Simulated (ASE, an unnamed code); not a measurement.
# Structural relaxation of H2C4SCl2O2 (C2/c) (176 atoms)

How does H2C4SCl2O2 (C2/c) (176 atoms) relax, and what do bonds, charges and levels look like afterwards?

Method: Kohn-Sham DFT, PBE+D4, PAW (set soft_2), plane waves, in the unnamed code.

### 1. The structure

The cell holds 176 atoms: 32 H, 64 C, 16 S, 32 Cl and 32 O. Its edges and angles: a = 15.176 Å, b = 10.584 Å, c = 17.490 Å, α = 90.0°, β = 90.3°, γ = 90.0°. It derives from H2C4SCl2O2 (C2/c), repeated 2×1×2. H2C4SCl2O2, space group C2/c, structure from the Crystallography Open Database, 2 x 1 x 2 conventional cells; every coordinate displaced by a Gaussian of 0.01 Å.

Before any run, some limits are plain. Sampling is at Γ alone, for a cell whose shortest periodic width is 11 Å.

### 2. Single point at the start

A single point comes first, to see the forces before anything moves.

Input file input.yaml:

```yaml
crystal:
  lattice:
    - [15.176, 0.0, 0.0]
    - [0.0, 10.584, 0.0]
    - [-0.08395, 0.0, 17.4898]
  atoms:
    - { symbol: H, position: [0.31965, 0.35044, 0.08781] }
    - { symbol: H, position: [0.18059, 0.34923, 0.16178] }
    - { symbol: H, position: [0.07082, 0.85139, 0.08884] }
    - { symbol: H, position: [0.43006, 0.85088, 0.16275] }
    [... 166 atom lines left out ...]
    - { symbol: O, position: [0.95739, 0.2234, 0.56459] }
    - { symbol: O, position: [0.54117, 0.22463, 0.685] }
    - { symbol: O, position: [0.79221, 0.2769, 0.93514] }
    - { symbol: O, position: [0.70808, 0.27592, 0.81456] }
    - { symbol: O, position: [0.54207, 0.77605, 0.93444] }
    - { symbol: O, position: [0.95837, 0.775, 0.81565] }
kpoints:
  mp_grid: { grid: [1, 1, 1] }
hamiltonian:
  xc: pbe
  dispersion: d4
scf:
  occupations: { method: fixed }
output:
  forces: true
  stress: true
  populations: intrinsic
  dos:
    method: { smearing: { sigma: 0.1 } }
    de: 0.1
    projected: { site_lists: { C: [C], Cl: [Cl], H: [H], O: [O], S: [S] } }
  eigenvalues: true
```

Run with:

```console
> dft run input.yaml --threads 4 --pin off --max-ram 8192MiB --backend cpu --events-out ev --progress --plain --runs-dir out
```

Elapsed: 70 s, on 4 threads of Arm Neoverse V2, shared host; peak memory 4.2 GiB.

Numbers from this run:

| Property | Result |
| --- | --- |
| free energy | -83647.6554 eV |
| free energy per atom | -475.2708 eV/atom |
| SCF cycles | 10 |
| pressure | 8.417 GPa |
| r.m.s. force component | 2.993 eV/Å |
| longest force | 12.78 eV/Å |
| Fermi energy | 1.3 eV |
| gap (highest filled to lowest empty level) | 2.464 eV |

The r.m.s. force component of 3.0 eV/Å and the pressure of 8.4 GPa set the starting point.

Length of the force by element:

| element | coordination | atoms | mean length of the force (eV/Å) | spread | least | most |
| --- | --- | --- | --- | --- | --- | --- |
| C | all | 64 | 4.89 | 2.99 | 0.178 | 12.8 |
| Cl | all | 32 | 0.278 | 0.203 | 0.0356 | 0.786 |
| H | all | 32 | 8.69 | 1.22 | 6.65 | 12.6 |
| O | all | 32 | 1.77 | 0.664 | 0.583 | 3.49 |
| S | all | 16 | 1.63 | 0.449 | 0.691 | 2.44 |

### 3. Cell and atoms relaxed

Cell and atoms are freed together, to release stress as well as forces.

input.yaml, the sections that differ from step 2:

```yaml
output:
  forces: true
relax:
  f_tol: 0.03
  max_steps: 124
  cell: {}
# crystal, kpoints, hamiltonian, scf: as in step 2
```

Wall time 6.3 min (4 threads); peak memory 3.7 GiB.

Step by step:

| step | energy less that of the first step (eV) | largest force component (eV/Å) | pressure (GPa) | volume (Å³) |
| --- | --- | --- | --- | --- |
| 1 | 0.0000 | 10.7262 | 8.42 | 2809.26 |
| 2 | -20.2346 | 1.8289 | 3.43 | 2606.16 |
| 3 | -21.4343 | 0.7862 | 0.63 | 2854.89 |
| 4 | -22.0152 | 0.5124 | 0.33 | 2758.67 |
| 5 | -22.1409 | 0.2445 | 0.05 | 2742.93 |
| 6 | -22.2207 | 0.0351 | 0.05 | 2714.04 |
| 7 | -22.2119 | 0.0042 | 0.00 | 2721.78 |
| 8 | -22.1007 | 0.0043 | -0.08 | 2721.78 |
| 9 | -22.1588 | 0.0050 | -0.01 | 2697.32 |
| 10 | -22.1724 | 0.0070 | 0.00 | 2690.25 |
| 11 | -22.1225 | 0.0069 | -0.01 | 2690.25 |

| cell as run | before | after | change |
| --- | --- | --- | --- |
| a (Å) | 15.176 | 15.421 | +1.6 % |
| b (Å) | 10.584 | 10.289 | -2.8 % |
| c (Å) | 17.490 | 16.959 | -3.0 % |
| β (°) | 90.28 | 91.18 | +1.0 % |
| volume (Å³/atom) | 15.96 | 15.29 | -4.2 % |

The atoms that moved most (Å, as changes of fractional coordinates times the final cell):

| atom | dx | dy | dz | length |
| --- | --- | --- | --- | --- |
| H47 | 0.046 | -0.208 | -0.027 | 0.214 |
| H96 | 0.063 | 0.203 | -0.017 | 0.213 |
| H140 | 0.074 | 0.196 | -0.037 | 0.213 |
| H6 | 0.077 | 0.197 | -0.024 | 0.212 |
| H52 | 0.051 | 0.201 | -0.024 | 0.209 |
| H46 | -0.066 | -0.196 | 0.025 | 0.209 |
| H7 | -0.062 | 0.196 | 0.026 | 0.207 |
| H93 | -0.068 | 0.193 | 0.025 | 0.207 |

The relaxation changed the energy by -126 meV/atom, and atoms moved by 0.11 Å r.m.s., 0.21 Å at most.

### 4. Distances and neighbours after relaxation

Density 1.83 g/cm³, 15.29 Å³ an atom.

Pair distribution functions g(r), in bins of 0.2 Å:

| r (Å) | total | C-C | C-Cl | C-H | C-O | C-S | Cl-Cl |
| --- | --- | --- | --- | --- | --- | --- | --- |
| 1.00 | 1.92 | 0.00 | 0.00 | 14.45 | 0.00 | 0.00 | 0.00 |
| 1.20 | 0.00 | 0.00 | 0.00 | 0.00 | 0.00 | 0.00 | 0.00 |
| 1.40 | 2.79 | 13.40 | 0.00 | 0.00 | 0.00 | 0.00 | 0.00 |
| 1.60 | 0.79 | 0.00 | 5.95 | 0.00 | 0.00 | 0.00 | 0.00 |
| 1.80 | 0.70 | 0.00 | 0.00 | 0.00 | 0.00 | 10.60 | 0.00 |
| 2.00 | 0.00 | 0.00 | 0.00 | 0.00 | 0.00 | 0.00 | 0.00 |
| 2.20 | 0.94 | 0.00 | 0.00 | 7.08 | 0.00 | 0.00 | 0.00 |
| 2.40 | 0.97 | 2.96 | 0.00 | 0.00 | 0.00 | 0.00 | 0.00 |
| 2.60 | 1.60 | 1.26 | 0.00 | 0.00 | 4.67 | 5.05 | 0.00 |
| 2.80 | 0.29 | 0.00 | 2.17 | 0.00 | 0.00 | 0.00 | 0.00 |
| 3.00 | 0.48 | 0.00 | 0.00 | 0.00 | 0.00 | 0.00 | 0.00 |
| 3.20 | 0.94 | 0.00 | 0.00 | 0.00 | 1.61 | 0.00 | 0.00 |
| 3.40 | 0.58 | 0.00 | 0.00 | 1.47 | 1.51 | 0.00 | 0.00 |
| 3.60 | 1.45 | 1.24 | 1.24 | 1.27 | 2.69 | 0.00 | 2.62 |
| 3.80 | 1.38 | 0.58 | 0.00 | 1.11 | 2.29 | 0.00 | 4.58 |
| 4.00 | 1.31 | 1.54 | 5.29 | 0.00 | 1.00 | 2.06 | 0.00 |
| 4.20 | 0.74 | 0.00 | 0.94 | 0.00 | 0.00 | 3.75 | 0.00 |
| 4.40 | 0.80 | 0.90 | 1.73 | 2.54 | 0.00 | 0.00 | 0.00 |
| 4.60 | 1.27 | 2.42 | 0.80 | 0.77 | 1.61 | 0.00 | 3.13 |
| 4.80 | 1.34 | 0.00 | 0.70 | 2.17 | 1.41 | 2.96 | 0.00 |
| 5.00 | 0.75 | 0.00 | 0.65 | 0.69 | 1.34 | 0.00 | 0.00 |
| 5.20 | 0.73 | 0.62 | 1.24 | 1.25 | 0.00 | 1.23 | 0.00 |
| 5.40 | 0.84 | 0.29 | 1.16 | 0.57 | 1.15 | 1.14 | 1.11 |
| 5.60 | 1.09 | 1.89 | 1.04 | 0.00 | 2.13 | 1.09 | 0.00 |
| 5.80 | 0.69 | 0.98 | 1.00 | 0.49 | 0.99 | 0.00 | 0.98 |
| 6.00 | 0.83 | 0.23 | 0.46 | 1.37 | 0.94 | 0.00 | 1.84 |
| 6.20 | 0.85 | 0.88 | 0.94 | 1.77 | 0.00 | 0.00 | 0.85 |
| 6.40 | 1.73 | 2.03 | 1.16 | 1.22 | 0.82 | 1.67 | 3.24 |

### 5. Single point at the relaxed geometry

One more single point at the end of the walk gives the fuller output and checks the residual forces.

Input file input.yaml:

```yaml
crystal:
  lattice:
    - [15.42027, 0.00069, -0.11754]
    - [0.00048, 10.28892, 0.00063]
    - [-0.22076, 0.00103, 16.95797]
  atoms:
    - { symbol: H, position: [0.32346, 0.3325, 0.08653] }
    - { symbol: H, position: [0.17677, 0.33245, 0.16336] }
    - { symbol: H, position: [0.07345, 0.83248, 0.08647] }
    - { symbol: H, position: [0.42669, 0.83246, 0.16357] }
    [... 166 atom lines left out ...]
    - { symbol: O, position: [0.9582, 0.23475, 0.56109] }
    - { symbol: O, position: [0.54177, 0.23478, 0.68886] }
    - { symbol: O, position: [0.79185, 0.26523, 0.93888] }
    - { symbol: O, position: [0.70825, 0.26529, 0.81106] }
    - { symbol: O, position: [0.54192, 0.76538, 0.93896] }
    - { symbol: O, position: [0.95822, 0.76533, 0.81116] }
kpoints:
  mp_grid: { grid: [1, 1, 1] }
hamiltonian:
  xc: pbe
  dispersion: d4
scf:
  occupations: { method: fixed }
output:
  forces: true
  stress: true
  populations: true
  dos:
    method: { smearing: { sigma: 0.1 } }
    de: 0.1
    projected: { site_lists: { C: [C], Cl: [Cl], H: [H], O: [O], S: [S] } }
  eigenvalues: true
  write_density: true
  write_potential: true
  volumetric_format: npy
```

Run time: 71 s. Hardware: 4 threads; peak memory 4 GiB; 4.7 min of CPU time.

Read from the output:

| Quantity | Value |
| --- | --- |
| free energy | -83669.7779 eV |
| free energy per atom | -475.3965 eV/atom |
| SCF cycles | 9 |
| pressure | -0.01071 GPa |
| r.m.s. force component | 0.00329 eV/Å |
| longest force | 0.01401 eV/Å |
| Fermi energy | 1.855 eV |
| gap (highest filled to lowest empty level) | 2.195 eV |
| spilling of the projection | 0.01609 |

Löwdin charges by element (they lack the spilled electrons, 0.073 e an atom on average):

| element | coordination | atoms | mean charge (e) | spread | least | most |
| --- | --- | --- | --- | --- | --- | --- |
| C | all | 64 | -0.141 | 0.0426 | -0.184 | -0.0986 |
| Cl | all | 32 | 0.114 | 1.0e-4 | 0.114 | 0.114 |
| H | all | 32 | 0.238 | 0 | 0.238 | 0.238 |
| O | all | 32 | -0.705 | 0 | -0.705 | -0.705 |
| S | all | 16 | 2.08 | 1.0e-4 | 2.08 | 2.08 |

Density of states as counts of states in windows of 1 eV (from the Fermi level), total and the larger projections:

| from (eV) | to (eV) | total | C p | Cl p | O p | S p |
| --- | --- | --- | --- | --- | --- | --- |
| -10 | -9 | 31.8 | 10.8 | 2.3 | 2.1 | 8.4 |
| -9 | -8 | 32.5 | 10.9 | 4.5 | 3.5 | 0.3 |
| -8 | -7 | 31.7 | 10.9 | 6.8 | 3.9 | 1.2 |
| -7 | -6 | 94.7 | 23.3 | 16.7 | 28.0 | 11.8 |
| -6 | -5 | 63.2 | 32.6 | 8.9 | 6.4 | 2.3 |
| -5 | -4 | 62.9 | 26.9 | 22.7 | 9.9 | 0.7 |
| -4 | -3 | 66.1 | 9.0 | 27.9 | 24.6 | 0.7 |
| -3 | -2 | 124.7 | 14.9 | 45.0 | 59.9 | 1.0 |
| -2 | -1 | 36.4 | 8.1 | 13.9 | 11.2 | 0.4 |
| -1 | 0 | 30.6 | 20.1 | 8.9 | 1.3 | 0.0 |
| 0 | 1 | 1.4 | 0.9 | 0.5 | 0.0 | 0.0 |
| 1 | 2 | 0.1 | 0.0 | 0.0 | 0.0 | 0.0 |
| 2 | 3 | 31.9 | 23.1 | 2.6 | 3.0 | 1.6 |
| 3 | 4 | 0.4 | 0.1 | 0.1 | 0.0 | 0.0 |
| 4 | 5 | 35.1 | 7.1 | 9.1 | 1.1 | 2.8 |

With fixed occupations the program's Fermi level is the highest filled level; weight inside the gap is the broadening of levels at its edges.

Between -23 and -10 eV lie 224 more states.

The levels nearest the highest filled one (over half full), pooled over k-points and spins:

| level less the highest filled one (eV) | occupation |
| --- | --- |
| -0.297 | 2 |
| -0.297 | 2 |
| -0.218 | 2 |
| -0.145 | 2 |
| -1.0e-4 | 2 |
| 0 | 2 |
| 2.20 | 0 |
| 2.21 | 0 |
| 2.21 | 0 |
| 2.22 | 0 |
| 2.22 | 0 |
| 2.24 | 0 |

Mean Löwdin charges: C -0.14, Cl +0.11, H +0.24, O -0.70, S +2.08 e (they miss 1.6 % of the electrons, so they add up to more than the cell's charge). The largest share in the top eV of filled states is C p (66 % of the projected weight), and in the lowest eV of empty states C p (76 % of the projected weight).

### 6. Outcome

| Quantity | Value |
| --- | --- |
| energy change in the relaxation | -125.7 meV/atom |
| r.m.s. displacement | 0.108 Å |
| largest displacement | 0.214 Å |
| free energy per atom | -475.3965 eV/atom |
| density | 1.827 g/cm³ |
| pressure | -0.01071 GPa |
| r.m.s. force component | 0.00329 eV/Å |
| gap (highest filled to lowest empty level) | 2.195 eV |
| wall time of the 3 DFT runs | 8.6 min |

What this shows: Relaxation lowers the energy by 126 meV/atom and moves atoms by 0.11 Å r.m.s.; the r.m.s. force component goes from 3.0 to 0.0033 eV/Å, the pressure goes from 8.4 to -0.011 GPa, and the gap from 2.46 to 2.20 eV. Displacements are taken in the final cell, so they leave out its strain. The cell shrank by 4.2 % in volume. From the first step to the last the energy fell by 22.122 eV, and the largest move was 0.21 Å (H47, with 3 other atoms within 2 % of it). Between filled and empty levels lie 2.20 eV at Γ alone; the mesh holds the band edges only if they fold onto it, so the gap at this level can be narrower or closed, while semilocal functionals tend to narrow gaps against experiment.

What to keep in mind: Forces of over 1 eV/Å at the start, largest on H, show that the listed positions lie far from a minimum at this level.

[Logs are printed without paths, hosts, clocks, repeated set-up lines and the standing remarks that a program may print on its own settings, such as how far it seeks lower states.]

[Hosts, paths, dates, database ids (printed as entryN), source tags and the programs' standing remarks are cut or masked in the printed files.]
